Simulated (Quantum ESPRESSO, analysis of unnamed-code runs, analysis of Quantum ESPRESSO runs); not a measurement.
## Local vibrational mode of the Na-H pair in ZnO (PBE) (Quantum ESPRESSO)

Aim: the local vibrational mode of the Na-H pair in ZnO, to be set beside the measurement. Set-up: PBE, GBRV 1.5 PBE, 72-site cell, measured lattice, k: the zone centre alone. The model is a cell of 72 host atoms with Na put on another atom's site and H put in between. The frequencies come from force constants among the defect atom and its neighbours, with the masses of the isotopes named. The measured lattice removes the functional's error in the volume.

**The experiment.** O-H stretch, 1H: 3304 cm⁻¹ at 9 K, by FTIR absorption (“Critical increase in Na-doping facilitates acceptor band movements that yields ~180 meV shallow hole conduction in ZnO bulk crystals”, 2017, pmc:5341155).

Main program and level: Quantum ESPRESSO 7.5; Quantum ESPRESSO plane-wave DFT, PBE, GBRV 1.5 PBE potentials; relaxation of all atoms of a defect supercell.

### 1. The starting structure

The cell holds 73 atoms: 35 Zn, 36 O, 1 Na and 1 H. Cell: a = 9.748 Å, b = 9.748 Å, c = 10.411 Å, α = 90.0°, β = 90.0°, γ = 120.0°. It derives from ZnO (space group P6_3mc). Nearest the centre at fractional (0.556, 0.444, 0.643): O39 at 0.50 Å, H73 at 1.50 Å, Na38 at 1.50 Å, Zn61 at 2.17 Å, Zn37 at 2.19 Å, Zn29 at 2.19 Å, O60 at 2.81 Å, O28 at 2.83 Å.

The host's primitive cell comes from a first run (Quantum ESPRESSO plane-wave DFT, PBE, GBRV 1.5 PBE potentials; relaxation of all atoms of a defect-free cell): vectors of 3.249, 3.249 and 5.206 Å. That is 11.90 Å³ an atom. The supercell is built on it.

### 2. Relaxation, charge 0

Every later number rests on the structure around the defect, so the atoms are relaxed at the host's lattice first.

pw.in

```
&CONTROL
  calculation = 'relax'
  prefix = 'pwscf'
  outdir = './tmp'
  pseudo_dir = './pseudo'
  tprnfor = .true.
  disk_io = 'low'
  nstep = 70
  forc_conv_thr = 0.00039
  etot_conv_thr = 0.0001
/
&SYSTEM
  ibrav = 0
  nat = 73
  ntyp = 4
  ecutwfc = 45
  ecutrho = 360
  nbnd = 467
  occupations = 'smearing'
  smearing = 'fd'
  degauss = 0.00073499
  nosym = .true.
/
&ELECTRONS
  conv_thr = 7d-08
  electron_maxstep = 100
  mixing_beta = 0.5
/
&IONS
  ion_dynamics = 'bfgs'
/
ATOMIC_SPECIES
Zn    65.3800 zn_pbe_v1.uspp.F.UPF
O     15.9990 o_pbe_v1.2.uspp.F.UPF
Na    22.9898 na_pbe_v1.5.uspp.F.UPF
H      1.0080 h_pbe_v1.4.uspp.F.UPF
CELL_PARAMETERS angstrom
   9.7479240000    0.0000000000    0.0000000000
  -4.8739620000    8.4419499000    0.0000000000
   0.0000000000    0.0000000000   10.4114180000
ATOMIC_POSITIONS crystal
Zn     0.1095797905    0.2210397910    0.2509025669
Zn     0.2230685874    0.1128266600   -0.0018350682
O      0.2203879789    0.1107566228    0.1911110286
O      0.1124653052    0.2215148908    0.4391184586
Zn     0.1130029355    0.2223430290    0.7503501126
Zn     0.2221231541    0.1090229008    0.4996905091
O      0.2243997599    0.1116046394    0.6905272438
O      0.1089346724    0.2203486897    0.9402029419
Zn     0.1108806653    0.5573370079    0.2487813847
Zn     0.2222985408    0.4424367618   -0.0006417671
O      0.2231146003    0.4462053168    0.1887302051
O      0.1126771363    0.5577670779    0.4405527990
Zn     0.1130148986    0.5553913401    0.7499536518
Zn     0.2214152149    0.4423867791    0.5004188684
O      0.2224607811    0.4426679573    0.6893065956
O      0.1091715008    0.5537223338    0.9392648112
Zn     0.1131012443    0.8888006515    0.2497293744
Zn     0.2223926111    0.7776462641    0.0013949315
O      0.2228607021    0.7761512815    0.1896937690
O      0.1088284366    0.8872831423    0.4402897369
Zn     0.1097378119    0.8890385033    0.7508451270
Zn     0.2244930795    0.7783893885    0.4992463231
O      0.2204251355    0.7781393048    0.6904336104
O      0.1114775040    0.8870593264    0.9397904625
Zn     0.4433170619    0.2223624932    0.2479340479
Zn     0.5558962892    0.1093232534   -0.0000079720
O      0.5537868598    0.1105886922    0.1912475954
O      0.4455880545    0.2209971960    0.4400082208
Zn     0.4428940346    0.2199920272    0.7489857533
Zn     0.5577682856    0.1119885500    0.4988376617
O      0.5577915351    0.1128656550    0.6902341592
O      0.4447367869    0.2224591276    0.9419196814
Zn     0.4440621588    0.5572608664    0.2501540125
Zn     0.5540592165    0.4449242516    0.0004363862
O      0.5556154755    0.4449049598    0.1881377230
O      0.4429993647    0.5563350213    0.4394325800
Zn     0.4441840188    0.5548447856    0.7513200310
Na     0.5574660152    0.4445781699    0.4986537008
O      0.5532892557    0.4437780116    0.6903651516
O      0.4432877118    0.5533842772    0.9407808912
Zn     0.4459912913    0.8881115844    0.2495844289
Zn     0.5573160936    0.7795371555    0.0004770673
O      0.5561688383    0.7769094923    0.1915095206
O      0.4459844542    0.8912172047    0.4400620792
Zn     0.4448763053    0.8899164798    0.7477605498
Zn     0.5563822175    0.7769661103    0.5008772935
O      0.5571299625    0.7796147645    0.6889691589
O      0.4453611243    0.8911332752    0.9405995155
Zn     0.7765573040    0.2232028337    0.2501913489
Zn     0.8871686135    0.1098563935   -0.0017783572
O      0.8877926101    0.1096429879    0.1885462622
O      0.7759183815    0.2210479890    0.4388471074
Zn     0.7792419478    0.2223832230    0.7509020758
Zn     0.8870672507    0.1108232948    0.5005705440
O      0.8912085593    0.1123037856    0.6896260618
O      0.7771131178    0.2238036203    0.9404503006
Zn     0.7783306121    0.5555585053    0.2513400153
Zn     0.8870973432    0.4445416627   -0.0013561971
O      0.8909276917    0.4462291245    0.1893490452
O      0.7781439384    0.5565309290    0.4417622006
Zn     0.7774839175    0.5565047521    0.7478834390
Zn     0.8865676978    0.4429255394    0.4996774706
O      0.8878483146    0.4454963917    0.6909160228
O      0.7799637655    0.5566633534    0.9407557262
Zn     0.7791614748    0.8911741532    0.2490362070
Zn     0.8891104191    0.7794836557   -0.0017050376
O      0.8901290445    0.7799426685    0.1907814381
O      0.7795360109    0.8894969460    0.4387530434
Zn     0.7784789575    0.8886360391    0.7512354687
Zn     0.8871201138    0.7761437213    0.4984217358
O      0.8892884151    0.7777724831    0.6918989858
O      0.7780025922    0.8870304726    0.9395132755
H      0.5548356672    0.4433677004    0.7868060550
K_POINTS gamma
```

On the command line:

```sh
$ OMP_NUM_THREADS=1 mpirun -n 4 pw.x -in pw.in > pw.out
```

Log:

```text
This program is part of the open-source Quantum ESPRESSO suite
     for quantum simulation of materials; please cite
         "P. Giannozzi et al., J. Phys.:Condens. Matter 21 395502 (2009);
         "P. Giannozzi et al., J. Phys.:Condens. Matter 29 465901 (2017);
         "P. Giannozzi et al., J. Chem. Phys. 152 154105 (2020);
          URL
     in publications or presentations arising from this work. More details at

     gamma-point specific algorithms are used

     Subspace diagonalization in iterative solution of the eigenvalue problem:
     one sub-group per band group will be used
     scalapack distributed-memory algorithm (size of sub-group:  2*  2 procs)

     --------------------
     sticks:   dense  smooth     PW     G-vecs:    dense   smooth      PW
     Min        2107    1053    260               166781    58937    7360
     Max        2108    1056    262               166788    58944    7366
     Sum        8431    4219   1045               667145   235759   29455

     Using Slab Decomposition

     bravais-lattice index     =            0
     lattice parameter (alat)  =      18.4209  a.u.
     unit-cell volume          =    5781.7777 (a.u.)^3
     number of atoms/cell      =           73
     number of atomic types    =            4
     number of electrons       =       926.00
     number of Kohn-Sham states=          467
     kinetic-energy cutoff     =      45.0000  Ry
     charge density cutoff     =     360.0000  Ry
     scf convergence threshold =      7.0E-08
     mixing beta               =       0.5000
     number of iterations used =            8  plain     mixing
     energy convergence thresh.=      1.0E-04
     force convergence thresh. =      3.9E-04
     Exchange-correlation=  SLA  PW   PBX  PBC
                           (   1   4   3   4   0   0   0)
     nstep                     =           70

     celldm(1)=  18.420907  celldm(2)=   0.000000  celldm(3)=   0.000000
     celldm(4)=   0.000000  celldm(5)=   0.000000  celldm(6)=   0.000000

     crystal axes: (cart. coord. in units of alat)
               a(1) = (   1.000000   0.000000   0.000000 )
               a(2) = (  -0.500000   0.866025   0.000000 )
               a(3) = (   0.000000   0.000000   1.068065 )

     reciprocal axes: (cart. coord. in units 2 pi/alat)
               b(1) = (  1.000000  0.577350 -0.000000 )
               b(2) = (  0.000000  1.154701  0.000000 )
               b(3) = (  0.000000 -0.000000  0.936272 )

     PseudoPot. # 1 for Zn read from file:
     zn_pbe_v1.uspp.F.UPF
     Pseudo is Ultrasoft, Zval = 20.0
     Generated by new atomic code, or converted to UPF format
     Using radial grid of  943 points,  6 beta functions with:
                l(1) =   0
                l(2) =   0
                l(3) =   1
                l(4) =   1
                l(5) =   2
                l(6) =   2
     Q(r) pseudized with  8 coefficients,  rinner =    1.100   1.100   1.100
                                                       1.100   1.100

     PseudoPot. # 2 for O  read from file:
     o_pbe_v1.2.uspp.F.UPF
     Pseudo is Ultrasoft + core correction, Zval =  6.0
     Generated by new atomic code, or converted to UPF format
     Using radial grid of  737 points,  5 beta functions with:
                l(1) =   0
                l(2) =   0
                l(3) =   1
                l(4) =   1
                l(5) =   2
     Q(r) pseudized with  8 coefficients,  rinner =    0.900   0.900   0.900
                                                       0.900   0.900

     PseudoPot. # 3 for Na read from file:
     na_pbe_v1.5.uspp.F.UPF
     Pseudo is Ultrasoft, Zval =  9.0
     Generated by new atomic code, or converted to UPF format
     Using radial grid of  819 points,  5 beta functions with:
                l(1) =   0
                l(2) =   0
                l(3) =   1
                l(4) =   1
                l(5) =   2
     Q(r) pseudized with  8 coefficients,  rinner =    1.250   1.250   1.250
                                                       1.250   1.250

     PseudoPot. # 4 for H  read from file:
     h_pbe_v1.4.uspp.F.UPF
     Pseudo is Ultrasoft, Zval =  1.0
     Generated by new atomic code, or converted to UPF format
     Using radial grid of  615 points,  2 beta functions with:
                l(1) =   0
                l(2) =   0
     Q(r) pseudized with  8 coefficients,  rinner =    0.700

     atomic species   valence    mass     pseudopotential
     Zn               20.00    65.38000     Zn( 1.00)
     O                 6.00    15.99900     O ( 1.00)
     Na                9.00    22.98980     Na( 1.00)
     H                 1.00     1.00800     H ( 1.00)

     No symmetry found

   Cartesian axes

     site n.     atom                  positions (alat units)
         1        Zn     tau(   1) = (  -0.0009401   0.1914261   0.2679803  )
         2        Zn     tau(   2) = (   0.1666553   0.0977108  -0.0019600  )
         3        O      tau(   3) = (   0.1650097   0.0959180   0.2041190  )
         4        O      tau(   4) = (   0.0017079   0.1918375   0.4690071  )
         5        Zn     tau(   5) = (   0.0018314   0.1925547   0.8014228  )
         6        Zn     tau(   6) = (   0.1676117   0.0944166   0.5337020  )
         7        O      tau(   7) = (   0.1685974   0.0966525   0.7375281  )
         8        O      tau(   8) = (  -0.0012397   0.1908276   1.0041980  )
         9        Zn     tau(   9) = (  -0.1677878   0.4826680   0.2657147  )
        10        Zn     tau(  10) = (   0.0010802   0.3831615  -0.0006854  )
        11        O      tau(  11) = (   0.0000119   0.3864251   0.2015762  )
        12        O      tau(  12) = (  -0.1662064   0.4830405   0.4705391  )
        13        Zn     tau(  13) = (  -0.1646808   0.4809830   0.8009994  )
        14        Zn     tau(  14) = (   0.0002218   0.3831182   0.5344800  )
        15        O      tau(  15) = (   0.0011268   0.3833617   0.7362244  )
        16        O      tau(  16) = (  -0.1676897   0.4795376   1.0031960  )
        17        Zn     tau(  17) = (  -0.3312991   0.7697240   0.2667272  )
        18        Zn     tau(  18) = (  -0.1664305   0.6734614   0.0014899  )
        19        O      tau(  19) = (  -0.1652149   0.6721667   0.2026053  )
        20        O      tau(  20) = (  -0.3348131   0.7684097   0.4702581  )
        21        Zn     tau(  21) = (  -0.3347814   0.7699299   0.8019515  )
        22        Zn     tau(  22) = (  -0.1647016   0.6741050   0.5332276  )
        23        O      tau(  23) = (  -0.1686445   0.6738884   0.7374281  )
[...]
atom    6 type  1   force =     0.00018385    0.00010332   -0.00003282
     atom    7 type  2   force =     0.00013222    0.00009228    0.00008590
     atom    8 type  2   force =     0.00012592    0.00004199   -0.00013138
     atom    9 type  1   force =    -0.00000830   -0.00009809    0.00000941
     atom   10 type  1   force =    -0.00004475    0.00006428    0.00007982
     atom   11 type  2   force =     0.00001851    0.00005158   -0.00001874
     atom   12 type  2   force =    -0.00003561    0.00002538    0.00001675
     atom   13 type  1   force =     0.00004589    0.00007054    0.00011330
     atom   14 type  1   force =     0.00015541    0.00004709    0.00002495
     atom   15 type  2   force =     0.00017939    0.00013006    0.00004942
     atom   16 type  2   force =     0.00003246   -0.00017813   -0.00010230
[...]
Total force =     0.001306     Total SCF correction =     0.000068
     Energy error            =      3.8E-06 Ry
     Gradient error          =      4.5E-04 Ry/Bohr

     number of scf cycles    =  25
     number of bfgs steps    =  24

     energy             old  =  -17415.6950952808 Ry
     energy             new  =  -17415.6950990531 Ry

     CASE: energy            _new < energy            _old

     new trust radius        =       0.0011359186 bohr
     new conv_thr            =       0.0000000007 Ry

ATOMIC_POSITIONS (crystal)
Zn               0.1116300667        0.2223748708        0.2481291297
Zn               0.2221606286        0.1111144147       -0.0007176044
O                0.2222102429        0.1111742301        0.1876595619
O                0.1098997498        0.2215102754        0.4382255501
Zn               0.1091969383        0.2211820083        0.7496998120
Zn               0.2206661613        0.1099196317        0.4954894316
O                0.2186099436        0.1100249615        0.6877194562
O                0.1111026975        0.2221867680        0.9389825224
Zn               0.1111306697        0.5554852210        0.2485492077
Zn               0.2220837548        0.4442899125       -0.0006593601
O                0.2221026481        0.4442077795        0.1877005310
O                0.1112619103        0.5556993168        0.4377965423
Zn               0.1114804698        0.5561562240        0.7476238436
Zn               0.2207051117        0.4438619019        0.4955332553
O                0.2187635478        0.4417772533        0.6877753779
O                0.1112850265        0.5557734578        0.9375233998
[...]
NEW-OLD atomic charge density approx. for the potential

     Check: negative core charge=   -0.000002

     Self-consistent Calculation

     iteration #  1     ecut=    45.00 Ry     beta= 0.50
     Davidson diagonalization with overlap
     ethr =  1.00E-06,  avg # of iterations =  3.0

     Threshold (ethr) on eigenvalues was too large:
     Diagonalizing with lowered threshold

     Davidson diagonalization with overlap
     ethr =  7.14E-11,  avg # of iterations =  5.0

     total energy              =  -17415.69510131 Ry
     estimated scf accuracy    <       0.00000098 Ry

     iteration #  2     ecut=    45.00 Ry     beta= 0.50
     Davidson diagonalization with overlap
     ethr =  1.05E-10,  avg # of iterations =  3.0

     total energy              =  -17415.69510145 Ry
     estimated scf accuracy    <       0.00000019 Ry

     iteration #  3     ecut=    45.00 Ry     beta= 0.50
     Davidson diagonalization with overlap
     ethr =  2.04E-11,  avg # of iterations =  3.0

     total energy              =  -17415.69510149 Ry
     estimated scf accuracy    <       0.00000005 Ry

     iteration #  4     ecut=    45.00 Ry     beta= 0.50
     Davidson diagonalization with overlap
     ethr =  4.99E-12,  avg # of iterations =  3.0

     total energy              =  -17415.69510149 Ry
     estimated scf accuracy    <          3.7E-09 Ry

     iteration #  5     ecut=    45.00 Ry     beta= 0.50
     Davidson diagonalization with overlap
     ethr =  3.96E-13,  avg # of iterations =  3.0

     total energy              =  -17415.69510150 Ry
     estimated scf accuracy    <          8.3E-10 Ry

     iteration #  6     ecut=    45.00 Ry     beta= 0.50
     Davidson diagonalization with overlap
     ethr =  1.00E-13,  avg # of iterations =  3.0

     End of self-consistent calculation

          k = 0.0000 0.0000 0.0000 ( 14728 PWs)   bands (ev):

  -115.1905-115.1856-115.1833-115.1141-114.8506-114.8503-114.8491-114.7693
  -114.7692-114.7688-114.7681-114.7677-114.7676-114.7630-114.7628-114.7627
  -114.7465-114.7376-114.6603-114.6600-114.6596-114.6416-114.6415-114.6409
  -114.6288-114.5975-114.5315-114.5309-114.5307-114.4746-114.4746-114.4742
  -114.4740-114.4736-114.4736 -69.4543 -69.4488 -69.4462 -69.3638 -69.3590
[...]
6.5149   6.5851   6.7221   6.7534   6.7539   6.7986   6.8341   6.8365
     6.8372   6.8502   6.8504   6.8931   7.0808   7.0809   7.2156   7.2876
     7.2880   7.3594   7.3600   7.3634   7.3638   7.3700   7.3824   7.3997
     7.4001   7.4300   7.4306   7.4402   7.4851   7.4922   7.4924   7.5134
     7.5215   7.5527   7.5529   7.5582   7.5800   7.5801   7.6426   7.6941
     7.7055   7.7057   7.8649   7.8655   7.8752   7.9379   7.9381   7.9989
     8.0702   8.0713   8.1499   8.1502   8.1556   8.2207   8.2208   8.3352
     8.3354   8.3408   8.4757   8.4759   8.6821   8.8547   8.8548   9.6094
    12.1979  12.3045  12.9520

     the Fermi energy is     9.2920 ev

!    total energy              =  -17415.69510150 Ry
     estimated scf accuracy    <          7.7E-11 Ry
     smearing contrib. (-TS)   =      -0.00000000 Ry
     internal energy E=F+TS    =  -17415.69510150 Ry

     The total energy is F=E-TS. E is the sum of the following terms:
     one-electron contribution =  -14319.02604062 Ry
     hartree contribution      =    7548.61601692 Ry
     xc contribution           =   -1759.98861708 Ry
     ewald contribution        =   -8885.29646071 Ry

     convergence has been achieved in   6 iterations

     Forces acting on atoms (cartesian axes, Ry/au):

[...]
atom   66 type  1   force =     0.00001758   -0.00007990    0.00000087
     atom   67 type  2   force =     0.00008854   -0.00001613   -0.00000364
     atom   68 type  2   force =    -0.00004925   -0.00001738    0.00008410
     atom   69 type  1   force =    -0.00003290    0.00002577    0.00002960
     atom   70 type  1   force =    -0.00005297   -0.00008488   -0.00003784
     atom   71 type  2   force =    -0.00003613   -0.00011253    0.00003447
     atom   72 type  2   force =    -0.00005622   -0.00016568   -0.00010608
     atom   73 type  4   force =     0.00002306    0.00001748    0.00025285

     Total force =     0.001085     Total SCF correction =     0.000036
     Energy error            =      2.4E-06 Ry
     Gradient error          =      2.5E-04 Ry/Bohr

     bfgs converged in  26 scf cycles and  25 bfgs steps
     (criteria: energy <  1.0E-04 Ry, force <  3.9E-04 Ry/Bohr)

     End of BFGS Geometry Optimization

     Final energy             =  -17415.6951014957 Ry

     File ./tmp/pwscf.bfgs deleted, as requested
Begin final coordinates

ATOMIC_POSITIONS (crystal)
[...]
Zn               0.8890485773        0.7780490141       -0.0006346402
O                0.8888752440        0.7779574612        0.1877334383
O                0.7786867126        0.8903456935        0.4382226166
Zn               0.7790412801        0.8909890728        0.7497327343
Zn               0.8900464978        0.7793460592        0.4955614185
O                0.8899175664        0.7812934865        0.6877815386
O                0.7780006742        0.8891180949        0.9390148435
H                0.5549569967        0.4434886446        0.8187235454
End final coordinates

=------------------------------------------------------------------------------=
   JOB DONE.
=------------------------------------------------------------------------------=
```

Run time: 43 min. Hardware: 4 MPI ranks of Arm Neoverse V1, shared host; peak memory 2.2 GiB.

Step by step (22 of 26):

```csv
step,energy less that of the first step (eV)
0,0.0000
1,-0.8112
2,-1.3092
4,-1.6473
5,-1.7111
6,-1.7435
7,-1.7587
8,-1.7743
10,-1.8009
11,-1.8073
12,-1.8136
13,-1.8177
14,-1.8212
15,-1.8240
17,-1.8272
18,-1.8280
19,-1.8286
20,-1.8290
21,-1.8293
23,-1.8296
24,-1.8297
25,-1.8297
```

The atoms that moved most (Å):

```csv
atom,dx,dy,dz,length
O39,0.019,0.004,0.348,0.348
H73,0.001,0.001,0.332,0.332
Zn37,-0.175,0.107,-0.019,0.207
Zn61,0.182,0.093,0.017,0.205
Zn29,0.005,-0.188,0.003,0.188
Zn34,0.017,-0.003,0.149,0.150
O60,0.121,0.061,-0.025,0.138
O28,-0.016,-0.130,-0.007,0.132
```

The atoms nearest to the centre after the run:

```
atom  distance (Å)
 O39         0.843
Na38         1.386
 H73         1.832
Zn37         2.356
Zn61         2.356
Zn29         2.359
 O60         2.923
 O36         2.924
 O28         2.925
```

Neighbours of the added atoms: H73: O39 0.99, Zn34 2.04, Zn29 2.20 Å.

(Continued in part 2 of 2.)

[Logs are printed without paths, hosts, clocks, repeated set-up lines and the standing remarks that a program may print on its own settings, such as how far it seeks lower states.]

[Hosts, paths, dates, database ids (printed as entryN), source tags and the programs' standing remarks are cut or masked in the printed files.]

[For some hosts the program warned that the k-mesh of the response run may be too coarse for force constants and the static dielectric constant; such warnings are not shown here.]
